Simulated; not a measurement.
# Charge state −1 of C_N in Si3N4 (P6_3/m)

Aim: the structure, spin and electronic states of C_N in Si3N4 (P6_3/m) with charge −1. The model is a cell of 126 host atoms with 1 N taken out and 1 C put in.

Main program and level: unnamed code; plane-wave PAW DFT, PBEsol; relaxation and single points of a defect supercell at fixed charge in a uniform background.

## (1) The starting structure

The cell holds 126 atoms: 54 Si, 71 N and 1 C. Cell: a = 13.206 Å, b = 13.206 Å, c = 8.731 Å, α = 90.0°, β = 90.0°, γ = 120.0°. It derives from Si3N4 (space group P6_3/m). Nearest the centre at fractional (0.576, 0.453, 0.583): C83 at 0.00 Å, Si101 at 1.74 Å, Si59 at 1.74 Å, Si56 at 1.74 Å, N62 at 2.78 Å, N123 at 2.82 Å, N81 at 2.82 Å, N116 at 2.82 Å. The cell carries charge −1.

Screening for the image-charge correction: ε∞ = (4.29, 4.29, 4.37), ε0 = (8.29, 8.29, 8.25), from a response run on this crystal (DFPT, PBEsol) at that run's own cell.

The cell's shortest repeat is 8.7 Å.

## (2) Relaxation, PBEsol

Random displacements of about 0.05 Å break the site symmetry at the start, so that the relaxation can reach a distorted minimum if there is one. Forces are taken at one point at (¼, ¼, ¼). The cell holds 1 electron more than the neutral one, with a uniform background that keeps it neutral on the whole.

Input file qm1.relax/input.yaml:

```yaml
crystal:
  lattice:
    - [11.43668588, 6.60297367, 0.0]
    - [-11.43668588, 6.60297367, 0.0]
    - [0.0, 0.0, 8.73076733]
  atoms:
    - { symbol: Si, position: [0.01950046, 0.80655545, 0.25] }
    - { symbol: Si, position: [0.3528338, 0.47322211, 0.25] }
    - { symbol: Si, position: [0.68616713, 0.13988878, 0.25] }
    - { symbol: Si, position: [0.21294502, 0.01950046, 0.08333333] }
    - { symbol: Si, position: [0.54627835, 0.68616713, 0.08333333] }
    - { symbol: Si, position: [0.87961168, 0.3528338, 0.08333333] }
    - { symbol: Si, position: [0.13988878, 0.45372165, 0.08333333] }
    - { symbol: Si, position: [0.47322211, 0.12038832, 0.08333333] }
    - { symbol: Si, position: [0.80655545, 0.78705498, 0.08333333] }
    - { symbol: Si, position: [0.19344455, 0.21294502, 0.25] }
    - { symbol: Si, position: [0.52677789, 0.87961168, 0.25] }
    - { symbol: Si, position: [0.86011122, 0.54627835, 0.25] }
    - { symbol: Si, position: [0.12038832, 0.6471662, 0.25] }
    - { symbol: Si, position: [0.45372165, 0.31383287, 0.25] }
    - { symbol: Si, position: [0.78705498, 0.98049954, 0.25] }
    - { symbol: Si, position: [0.31383287, 0.86011122, 0.08333333] }
    - { symbol: Si, position: [0.6471662, 0.52677789, 0.08333333] }
    - { symbol: Si, position: [0.98049954, 0.19344455, 0.08333333] }
    - { symbol: "N", position: [0.0, 0.66666667, 0.25] }
    - { symbol: "N", position: [0.33333333, 0.33333333, 0.25] }
    - { symbol: "N", position: [0.66666667, 0.0, 0.25] }
    - { symbol: "N", position: [0.0, 0.33333333, 0.08333333] }
    - { symbol: "N", position: [0.33333333, 0.0, 0.08333333] }
    - { symbol: "N", position: [0.66666667, 0.66666667, 0.08333333] }
    - { symbol: "N", position: [0.21345843, 0.45653274, 0.25] }
    - { symbol: "N", position: [0.54679176, 0.12319941, 0.25] }
    - { symbol: "N", position: [0.8801251, 0.78986608, 0.25] }
    - { symbol: "N", position: [0.09025902, 0.8801251, 0.08333333] }
    - { symbol: "N", position: [0.42359235, 0.54679176, 0.08333333] }
    - { symbol: "N", position: [0.75692569, 0.21345843, 0.08333333] }
    - { symbol: "N", position: [0.12319941, 0.57640765, 0.08333333] }
    - { symbol: "N", position: [0.45653274, 0.24307431, 0.08333333] }
    - { symbol: "N", position: [0.78986608, 0.90974098, 0.08333333] }
    - { symbol: "N", position: [0.21013392, 0.09025902, 0.25] }
    - { symbol: "N", position: [0.54346726, 0.75692569, 0.25] }
    - { symbol: "N", position: [0.87680059, 0.42359235, 0.25] }
    - { symbol: "N", position: [0.1198749, 0.21013392, 0.08333333] }
    - { symbol: "N", position: [0.45320824, 0.87680059, 0.08333333] }
    - { symbol: "N", position: [0.78654157, 0.54346726, 0.08333333] }
    - { symbol: "N", position: [0.24307431, 0.78654157, 0.25] }
    - { symbol: "N", position: [0.57640765, 0.45320824, 0.25] }
    - { symbol: "N", position: [0.90974098, 0.1198749, 0.25] }
    - { symbol: Si, position: [0.01950046, 0.80655545, 0.58333333] }
    - { symbol: Si, position: [0.3528338, 0.47322211, 0.58333333] }
    - { symbol: Si, position: [0.68616713, 0.13988878, 0.58333333] }
    - { symbol: Si, position: [0.21294502, 0.01950046, 0.41666667] }
    - { symbol: Si, position: [0.54627835, 0.68616713, 0.41666667] }
    - { symbol: Si, position: [0.87961168, 0.3528338, 0.41666667] }
    - { symbol: Si, position: [0.13988878, 0.45372165, 0.41666667] }
    - { symbol: Si, position: [0.47322211, 0.12038832, 0.41666667] }
    - { symbol: Si, position: [0.80655545, 0.78705498, 0.41666667] }
    - { symbol: Si, position: [0.19344455, 0.21294502, 0.58333333] }
    - { symbol: Si, position: [0.52677789, 0.87961168, 0.58333333] }
    - { symbol: Si, position: [0.86011122, 0.54627835, 0.58333333] }
    - { symbol: Si, position: [0.12038832, 0.6471662, 0.58333333] }
    - { symbol: Si, position: [0.45372165, 0.31383287, 0.58333333] }
    - { symbol: Si, position: [0.78705498, 0.98049954, 0.58333333] }
    - { symbol: Si, position: [0.31383287, 0.86011122, 0.41666667] }
    - { symbol: Si, position: [0.6471662, 0.52677789, 0.41666667] }
    - { symbol: Si, position: [0.98049954, 0.19344455, 0.41666667] }
    - { symbol: "N", position: [0.0, 0.66666667, 0.58333333] }
    - { symbol: "N", position: [0.33333333, 0.33333333, 0.58333333] }
    - { symbol: "N", position: [0.66666667, 0.0, 0.58333333] }
    - { symbol: "N", position: [0.0, 0.33333333, 0.41666667] }
    - { symbol: "N", position: [0.33333333, 0.0, 0.41666667] }
    - { symbol: "N", position: [0.66666667, 0.66666667, 0.41666667] }
    - { symbol: "N", position: [0.21345843, 0.45653274, 0.58333333] }
    - { symbol: "N", position: [0.54679176, 0.12319941, 0.58333333] }
    - { symbol: "N", position: [0.8801251, 0.78986608, 0.58333333] }
    - { symbol: "N", position: [0.09025902, 0.8801251, 0.41666667] }
    - { symbol: "N", position: [0.42359235, 0.54679176, 0.41666667] }
    - { symbol: "N", position: [0.75692569, 0.21345843, 0.41666667] }
    - { symbol: "N", position: [0.12319941, 0.57640765, 0.41666667] }
    - { symbol: "N", position: [0.45653274, 0.24307431, 0.41666667] }
    - { symbol: "N", position: [0.78986608, 0.90974098, 0.41666667] }
    - { symbol: "N", position: [0.21013392, 0.09025902, 0.58333333] }
    - { symbol: "N", position: [0.54346726, 0.75692569, 0.58333333] }
    - { symbol: "N", position: [0.87680059, 0.42359235, 0.58333333] }
    - { symbol: "N", position: [0.1198749, 0.21013392, 0.41666667] }
    - { symbol: "N", position: [0.45320824, 0.87680059, 0.41666667] }
    - { symbol: "N", position: [0.78654157, 0.54346726, 0.41666667] }
    - { symbol: "N", position: [0.24307431, 0.78654157, 0.58333333] }
    - { symbol: C, position: [0.57640765, 0.45320824, 0.58333333] }
    - { symbol: "N", position: [0.90974098, 0.1198749, 0.58333333] }
    - { symbol: Si, position: [0.01950046, 0.80655545, 0.91666667] }
    - { symbol: Si, position: [0.3528338, 0.47322211, 0.91666667] }
    - { symbol: Si, position: [0.68616713, 0.13988878, 0.91666667] }
    - { symbol: Si, position: [0.21294502, 0.01950046, 0.75] }
    - { symbol: Si, position: [0.54627835, 0.68616713, 0.75] }
    - { symbol: Si, position: [0.87961168, 0.3528338, 0.75] }
    - { symbol: Si, position: [0.13988878, 0.45372165, 0.75] }
    - { symbol: Si, position: [0.47322211, 0.12038832, 0.75] }
    - { symbol: Si, position: [0.80655545, 0.78705498, 0.75] }
    - { symbol: Si, position: [0.19344455, 0.21294502, 0.91666667] }
    - { symbol: Si, position: [0.52677789, 0.87961168, 0.91666667] }
    - { symbol: Si, position: [0.86011122, 0.54627835, 0.91666667] }
    - { symbol: Si, position: [0.12038832, 0.6471662, 0.91666667] }
    - { symbol: Si, position: [0.45372165, 0.31383287, 0.91666667] }
    - { symbol: Si, position: [0.78705498, 0.98049954, 0.91666667] }
    - { symbol: Si, position: [0.31383287, 0.86011122, 0.75] }
    - { symbol: Si, position: [0.6471662, 0.52677789, 0.75] }
    - { symbol: Si, position: [0.98049954, 0.19344455, 0.75] }
    - { symbol: "N", position: [0.0, 0.66666667, 0.91666667] }
    - { symbol: "N", position: [0.33333333, 0.33333333, 0.91666667] }
    - { symbol: "N", position: [0.66666667, 0.0, 0.91666667] }
    - { symbol: "N", position: [0.0, 0.33333333, 0.75] }
    - { symbol: "N", position: [0.33333333, 0.0, 0.75] }
    - { symbol: "N", position: [0.66666667, 0.66666667, 0.75] }
    - { symbol: "N", position: [0.21345843, 0.45653274, 0.91666667] }
    - { symbol: "N", position: [0.54679176, 0.12319941, 0.91666667] }
    - { symbol: "N", position: [0.8801251, 0.78986608, 0.91666667] }
    - { symbol: "N", position: [0.09025902, 0.8801251, 0.75] }
    - { symbol: "N", position: [0.42359235, 0.54679176, 0.75] }
    - { symbol: "N", position: [0.75692569, 0.21345843, 0.75] }
    - { symbol: "N", position: [0.12319941, 0.57640765, 0.75] }
    - { symbol: "N", position: [0.45653274, 0.24307431, 0.75] }
    - { symbol: "N", position: [0.78986608, 0.90974098, 0.75] }
    - { symbol: "N", position: [0.21013392, 0.09025902, 0.91666667] }
    - { symbol: "N", position: [0.54346726, 0.75692569, 0.91666667] }
    - { symbol: "N", position: [0.87680059, 0.42359235, 0.91666667] }
    - { symbol: "N", position: [0.1198749, 0.21013392, 0.75] }
    - { symbol: "N", position: [0.45320824, 0.87680059, 0.75] }
    - { symbol: "N", position: [0.78654157, 0.54346726, 0.75] }
    - { symbol: "N", position: [0.24307431, 0.78654157, 0.91666667] }
    - { symbol: "N", position: [0.57640765, 0.45320824, 0.91666667] }
    - { symbol: "N", position: [0.90974098, 0.1198749, 0.91666667] }
  host:
    repeats: [1, 1, 3]
    atoms:
      - { symbol: Si, position: [0.01950046, 0.80655545, 0.75] }
      - { symbol: Si, position: [0.3528338, 0.47322211, 0.75] }
      # ... 40 more atoms of the perfect host
total_charge: -1
basis:
  ecutwfc: 420
  xc_grid: 2
hamiltonian:
  xc: pbesol
  pseudopotentials: { kind: paw, paw: { folder: soft_1 }, xc_functional: pbe }
kpoints:
  mp_grid: { grid: [1, 1, 1], shift: [0.25, 0.25, 0.25] }
scf:
  occupations: { method: fixed }
  max_iter: 60
output:
  forces: true
  charged_corrections:
    epsilon: [4.29, 4.29, 4.37]
    static_epsilon: [8.29, 8.29, 8.25]
    defect_position: [0.576408, 0.453208, 0.583333]
relax:
  f_tol: 0.02
  max_steps: 80
  random_displacement: { amplitude: 0.05, seed: 4628 }
checkpoint:
  write: "../qm1.relax.run"
  compress: false
  write_wavefunctions: true
  write_every: 100000
```

On the command line:

```console
$ dft run input.yaml --threads 8 --pin off --max-ram 22609MiB --backend cpu --events-out ev --progress --plain --runs-dir out
```

Numbers of over 12 decimals in the logs are rounded to 6 here.

Log:

```text
[... repeated set-up lines and file paths are left out, and long positions are rounded to six places ...]
Engine: dft, aarch64-unknown-linux-gnu
Pseudopotentials: kind: paw
Pseudopotential: Si, paw, valence charge 4, recommended cutoff 420 eV (normal), soft_1/Si.paw
Pseudopotential: N, paw, valence charge 5, recommended cutoff 420 eV (normal), soft_1/N.paw
Pseudopotential: C, paw, valence charge 4, recommended cutoff 420 eV (normal), soft_1/C.paw
Functional definition: PBEsol
  exchange = pbesol_x
  correlation = pbesol_c
Crystal: 126 atoms, lattice volume = 1318.628 Å³
Basis set: ecut = 420 eV, 25805 PW (Γ), exchange–correlation on 180×180×120 points (8 copies of the dense FFT grid, shifted against one another)
Bands: 414, of which v1, the nominal top of the filled ones, is band 288 counted from 1 (287 counted from 0)
Symmetry: 1 space group operations
k-points: 1
Non-local potential: Si, projectors of the file, l = 0: 2, l = 1: 2, l = 2: 1
Non-local potential: N, projectors of the file, l = 0: 2, l = 1: 2, l = 2: 1
Non-local potential: C, projectors of the file, l = 0: 2, l = 1: 2, l = 2: 1
PAW form: soft (Blöchl's): semilocal exchange-correlation on the pseudo side does not see the compensation charge
PAW frozen core: Si, regenerated for the run's functional, and the local potential with it (the file was generated under x = pbe(κ = 0.804, μ = 0.219515), c = pbe(β = 0.066725))
PAW frozen core: N, regenerated for the run's functional, and the local potential with it (the file was generated under x = pbe(κ = 0.804, μ = 0.219515), c = pbe(β = 0.066725))
PAW frozen core: C, regenerated for the run's functional, and the local potential with it (the file was generated under x = pbe(κ = 0.804, μ = 0.219515), c = pbe(β = 0.066725))
PAW one-centre angular grid: Si, 110 points (default); XC on 64 Gauss nodes
PAW one-centre angular grid: N, 110 points (default); XC on 64 Gauss nodes
PAW one-centre angular grid: C, 110 points (default); XC on 64 Gauss nodes
Initial density: superposition of atomic densities (chi_scale 0.1, normalization cell, long waves kept (reshape's long-wave potential 0.21 eV rms))
Initial wavefunctions: pseudopotential atomic-orbital guess
Functional: x = pbesol(κ = 0.804, μ = 0.123457), c = pbesol(β = 0.046)
SCF iter   1: F=—  HF=-60911.785787 eV  |F-HF|=—  |Δ(HF+E_count)|=         —  Δρ=1.47e-1  dr2=3.04e2  ethr=3.10e-3  ⟨swp⟩=7.0  Hψ=1649  notcnv=0  defer=121
preconditioner: auto → Resta (q_TF=auto, 2.377 Å⁻¹)  ε∞=3.6  [insulator: Δε(μ)=6.144 eV  Ē_g=15.339 eV  n_scr=282 (ndim 8)  ℏωp=24.5 eV  f_vac=0.010  ε∞_Penn≈3.6]
SCF iter   2: F=—  HF=-60819.408039 eV  |F-HF|=—  |Δ(HF+E_count)|=    9.24e1  Δρ=4.83e-2  dr2=1.90e1  ethr=3.10e-3  ⟨swp⟩=4.0  Hψ=941  notcnv=0  defer=121
SCF iter   3: F=—  HF=-60815.697796 eV  |F-HF|=—  |Δ(HF+E_count)|=    3.71e0  Δρ=2.33e-2  dr2=4.07e0  ethr=3.10e-3  ⟨swp⟩=2.0  Hψ=428  notcnv=0  defer=122
SCF iter   4: F=—  HF=-60815.080780 eV  |F-HF|=—  |Δ(HF+E_count)|=   6.17e-1  Δρ=2.73e-3  dr2=1.21e-1  ethr=7.06e-4  ⟨swp⟩=2.0  Hψ=643  notcnv=0  defer=123
SCF iter   5: F=—  HF=-60815.091397 eV  |F-HF|=—  |Δ(HF+E_count)|=   1.06e-2  Δρ=1.19e-3  dr2=2.23e-2  ethr=2.10e-5  ⟨swp⟩=3.0  Hψ=518  notcnv=0  defer=124
SCF iter   6: F=—  HF=-60815.106090 eV  |F-HF|=—  |Δ(HF+E_count)|=   1.47e-2  Δρ=5.11e-4  dr2=4.40e-3  ethr=3.87e-6  ⟨swp⟩=2.0  Hψ=644  notcnv=0  defer=124
SCF iter   7: F=—  HF=-60815.107198 eV  |F-HF|=—  |Δ(HF+E_count)|=   1.11e-3  Δρ=1.86e-4  dr2=6.27e-4  ethr=7.64e-7  ⟨swp⟩=2.0  Hψ=534  notcnv=0  defer=124
SCF iter   8: F=—  HF=-60815.107784 eV  |F-HF|=—  |Δ(HF+E_count)|=   5.85e-4  Δρ=4.48e-5  dr2=4.99e-5  ethr=1.09e-7  ⟨swp⟩=3.0  Hψ=582  notcnv=0  defer=124
SCF iter   9: F=—  HF=-60815.107906 eV  |F-HF|=—  |Δ(HF+E_count)|=   1.22e-4  Δρ=2.15e-5  dr2=6.45e-6  ethr=1.74e-9  ⟨swp⟩=5.0  Hψ=1371  notcnv=0
SCF iter  10: F=-60815.107908 eV  HF=-60815.107909 eV  |F-HF|=6.00e-7  |Δ(HF+E_count)|=   3.04e-6  Δρ=1.04e-5  dr2=1.39e-6  ethr=1.12e-9  ⟨swp⟩=2.0  Hψ=1287  notcnv=0
SCF 1 converged in 10 iterations: F = -60815.107908 eV  dr2 = 1.39e-6
  greatest PAW one-centre occupation: 0.797 electrons in one spin orbital (limit 2), on the N atom at site 21 (counted from 0), in its partial waves of l = 0
relax step   1: F+E_penalty+E_count = -60815.10790819 eV  Δ(F+E_penalty+E_count) = +0.000e0 eV  max|allowed force component| = 3.519e0 eV/Å  Δτ_max = 0.0000 Å  (10 SCF iters, dr2 threshold 1.00e-5 eV, accepted)
[... the SCF cycles and remarks between the steps are left out from here to the last step ...]
relax step   2: F+E_penalty+E_count = -60818.14034127 eV  Δ(F+E_penalty+E_count) = -3.032e0 eV  max|allowed force component| = 2.078e0 eV/Å  Δτ_max = 0.0561 Å  (5 SCF iters, dr2 threshold 1.00e-4 eV, accepted)
relax step   3: F+E_penalty+E_count = -60819.83595707 eV  Δ(F+E_penalty+E_count) = -1.696e0 eV  max|allowed force component| = 2.168e-1 eV/Å  Δτ_max = 0.0572 Å  (5 SCF iters, dr2 threshold 1.00e-4 eV, accepted)
relax step   4: F+E_penalty+E_count = -60819.84458091 eV  Δ(F+E_penalty+E_count) = -8.624e-3 eV  max|allowed force component| = 5.276e-2 eV/Å  Δτ_max = 0.0112 Å  (5 SCF iters, dr2 threshold 2.94e-6 eV, accepted)
relax step   5: F+E_penalty+E_count = -60819.84491662 eV  Δ(F+E_penalty+E_count) = -3.357e-4 eV  max|allowed force component| = 1.223e-1 eV/Å  Δτ_max = 0.0162 Å  (6 SCF iters, accepted)
relax step   6: F+E_penalty+E_count = -60819.84559181 eV  Δ(F+E_penalty+E_count) = -6.752e-4 eV  max|allowed force component| = 7.922e-3 eV/Å  Δτ_max = 0.0074 Å  (4 SCF iters, dr2 threshold 9.35e-7 eV, accepted)
iter 1 solved again at ethr=1.33e-10 eV; its pass at ethr=3.10e-3 eV (dr2=7.64e-7 eV) is discarded
SCF iter   1: F=—  HF=-60819.845891 eV  |F-HF|=—  |Δ(HF+E_count)|=         —  Δρ=8.36e-6  dr2=7.64e-7  ethr=1.33e-10  ⟨swp⟩=1.0  Hψ=924  notcnv=0  defer=121
SCF iter   2: F=—  HF=-60819.845592 eV  |F-HF|=—  |Δ(HF+E_count)|=   2.99e-4  Δρ=4.49e-6  dr2=2.27e-7  ethr=1.33e-10  ⟨swp⟩=2.0  Hψ=581  notcnv=0  defer=121
SCF iter   3: F=-60819.845592 eV  HF=-60819.845592 eV  |F-HF|=5.36e-9  |Δ(HF+E_count)|=   2.94e-8  Δρ=1.75e-6  dr2=4.11e-8  ethr=1.74e-11  ⟨swp⟩=5.0  Hψ=1212  notcnv=0
SCF 7 converged in 3 iterations: F = -60819.845592 eV  dr2 = 4.11e-8
relax step   7: F+E_penalty+E_count = -60819.84559198 eV  Δ(F+E_penalty+E_count) = -1.679e-7 eV  max|allowed force component| = 8.097e-3 eV/Å  Δτ_max = 0.0000 Å  (3 SCF iters, accepted)
NSCF: frozen V_eff on 1 k-points
the band table was solved once a step of the walk had ended and its energy, with any forces and stress, was formed, with the checks that follow a solve (2161 applications of the Hamiltonian). They found nothing against the state; [...]
SCF converged after 3 iterations
Free energy (F): -60819.845592 eV
Harris-Foulkes:  -60819.845592 eV  (|F-HF|=5.36e-9)
Internal energy: -60819.845592 eV  (E = F + TS)
E sigma→0 (E₀):  -60819.845592 eV
Fermi energy:    9.006190 eV
--- Per-component energies (eV) ---
  E_band       = 496.832087
  E_kinetic    = 11929.667970
  E_local      = -18166.321364  (includes V_loc(G=0)·N_el)
  E_nonlocal   = 3665.001668
  E_hartree    = 6392.896523
  E_xc         = -7374.281494
  E_vxc        = -8130.600515  (∫ρ·V_xc dr)
  E_paw        = -35769.097290  (= ΣΔE_a)
  E_vpaw       = -1586.763362  (= ΣTr[D̂ρ^β])
  E_aug_tail   = 0.063678  (compensation charges beyond the density's cutoff)
  E_ewald      = -21501.495678
  E_core_change = 3.720394  (= ΣΔE_core)
  E_smearing   = -0.000000  (= −TS)
  E_closure    = -0.000000  (closes the sum)
  E_deformation_potential = -16.287727  (in the stress; not in F)
  Σ components = -60819.845592   (vs F -60819.845592, Δ=0.00e0)
--- Forces (eV/Å), atoms counted from 1 ---
  atom   1  Si    -0.00052604    -0.00013078    -0.00081366
  atom   2  Si     0.00140320     0.00002582    -0.00143980
  [... 53 atoms left out ...]
  atom  56  Si     0.00514152    -0.00338545    -0.00000133
  [... 2 atoms left out ...]
  atom  59  Si    -0.00140133    -0.00129000     0.00254264
  [... 2 atoms left out ...]
  atom  62  N      0.00138506    -0.00039524    -0.00001552
  [... 11 atoms left out ...]
  atom  74  N      0.00099754    -0.00124965    -0.00023490
  [... 6 atoms left out ...]
  atom  81  N     -0.00064383     0.00081157    -0.00196829
  [... 1 atom left out ...]
  atom  83  C     -0.00355720    -0.00025812     0.00014987
  [... 17 atoms left out ...]
  atom 101  Si    -0.00090001    -0.00186030    -0.00285027
  [... 6 atoms left out ...]
  atom 108  N      0.00075138    -0.00028397     0.00188482
  [... 7 atoms left out ...]
  atom 116  N      0.00102168    -0.00130905     0.00041529
  [... 6 atoms left out ...]
  atom 123  N     -0.00049678     0.00090152     0.00210429
  [... 3 atoms left out ...]
  max |Σ_I F_I| component: 8.01e-5 eV/Å
--- Charged-cell corrections in eV (Makov–Payne, q = -1.000 e, ε = [8.290, 8.290, 8.250]) ---
  F (periodic)     = -60819.845592  (uncorrected; the corrections below are reported, never added to it)
  E_corr1          = +0.218289  (monopole, q²α_M/2ε̄L, of the cell on which ε is isotropic)
  F Makov-Payne    = -60819.627302  (F + E_corr1; no measured alignment; for a localised charge, not one spread in a band: unchecked)
  no potential alignment in this run, which stands beside a crystal: run the host's input off dft write-host-input, and read the two finished runs by dft place-levels (neither reads a slab, a wire or a sheet, whose cell leaves a vacuum)
--- Band table (eV) ---
  k-point 0: bands = ["-9.8688", "-9.7364", "-9.6023", "-9.2316", [... 406 left out ...] "17.1450", "17.1676", "17.1749", "17.1909"]
--- Relaxed structure (7 steps of the walk, 7 accepted, 0 SCFs on fresh bases) ---
  F+E_penalty+E_count = -60819.84559198 eV   max|allowed force component| = 8.097e-3 eV/Å
  atoms:
    - { symbol: Si, position: [0.019861, 0.806701, 0.249616] }
    - { symbol: Si, position: [0.352414, 0.473518, 0.249871] }
    [... 53 atoms left out ...]
    - { symbol: Si, position: [0.451641, 0.312428, 0.583139] }
    [... 2 atoms left out ...]
    - { symbol: Si, position: [0.646158, 0.526292, 0.417117] }
    [... 2 atoms left out ...]
    - { symbol: N, position: [0.328129, 0.329224, 0.583161] }
    [... 11 atoms left out ...]
    - { symbol: N, position: [0.449160, 0.237718, 0.414326] }
    [... 6 atoms left out ...]
    - { symbol: N, position: [0.789351, 0.547888, 0.414397] }
    [... 1 atom left out ...]
    - { symbol: C, position: [0.572324, 0.453058, 0.583127] }
    [... 17 atoms left out ...]
    - { symbol: Si, position: [0.646157, 0.526293, 0.749139] }
    [... 6 atoms left out ...]
    - { symbol: N, position: [0.667752, 0.668899, 0.754378] }
    [... 7 atoms left out ...]
    - { symbol: N, position: [0.449161, 0.237718, 0.751946] }
    [... 6 atoms left out ...]
    - { symbol: N, position: [0.789346, 0.547872, 0.751873] }
    [... 3 atoms left out ...]
```

The job ended after 1.8 min (8 threads of Arm Neoverse V2, shared host; peak memory 3.1 GiB; 13 min of CPU time).

(Continued in part 2 of 2.)

[Logs are printed without paths, hosts, clocks, repeated set-up lines and the standing remarks that a program may print on its own settings, such as how far it seeks lower states.]

[Hosts, paths, dates, database ids (printed as entryN), source tags and the programs' standing remarks are cut or masked in the printed files.]

[A defect's name tells the site on which it was built; relaxed atoms can leave that site.]

[For some hosts the program warned that the k-mesh of the response run may be too coarse for force constants and the static dielectric constant; such warnings are not shown here.]
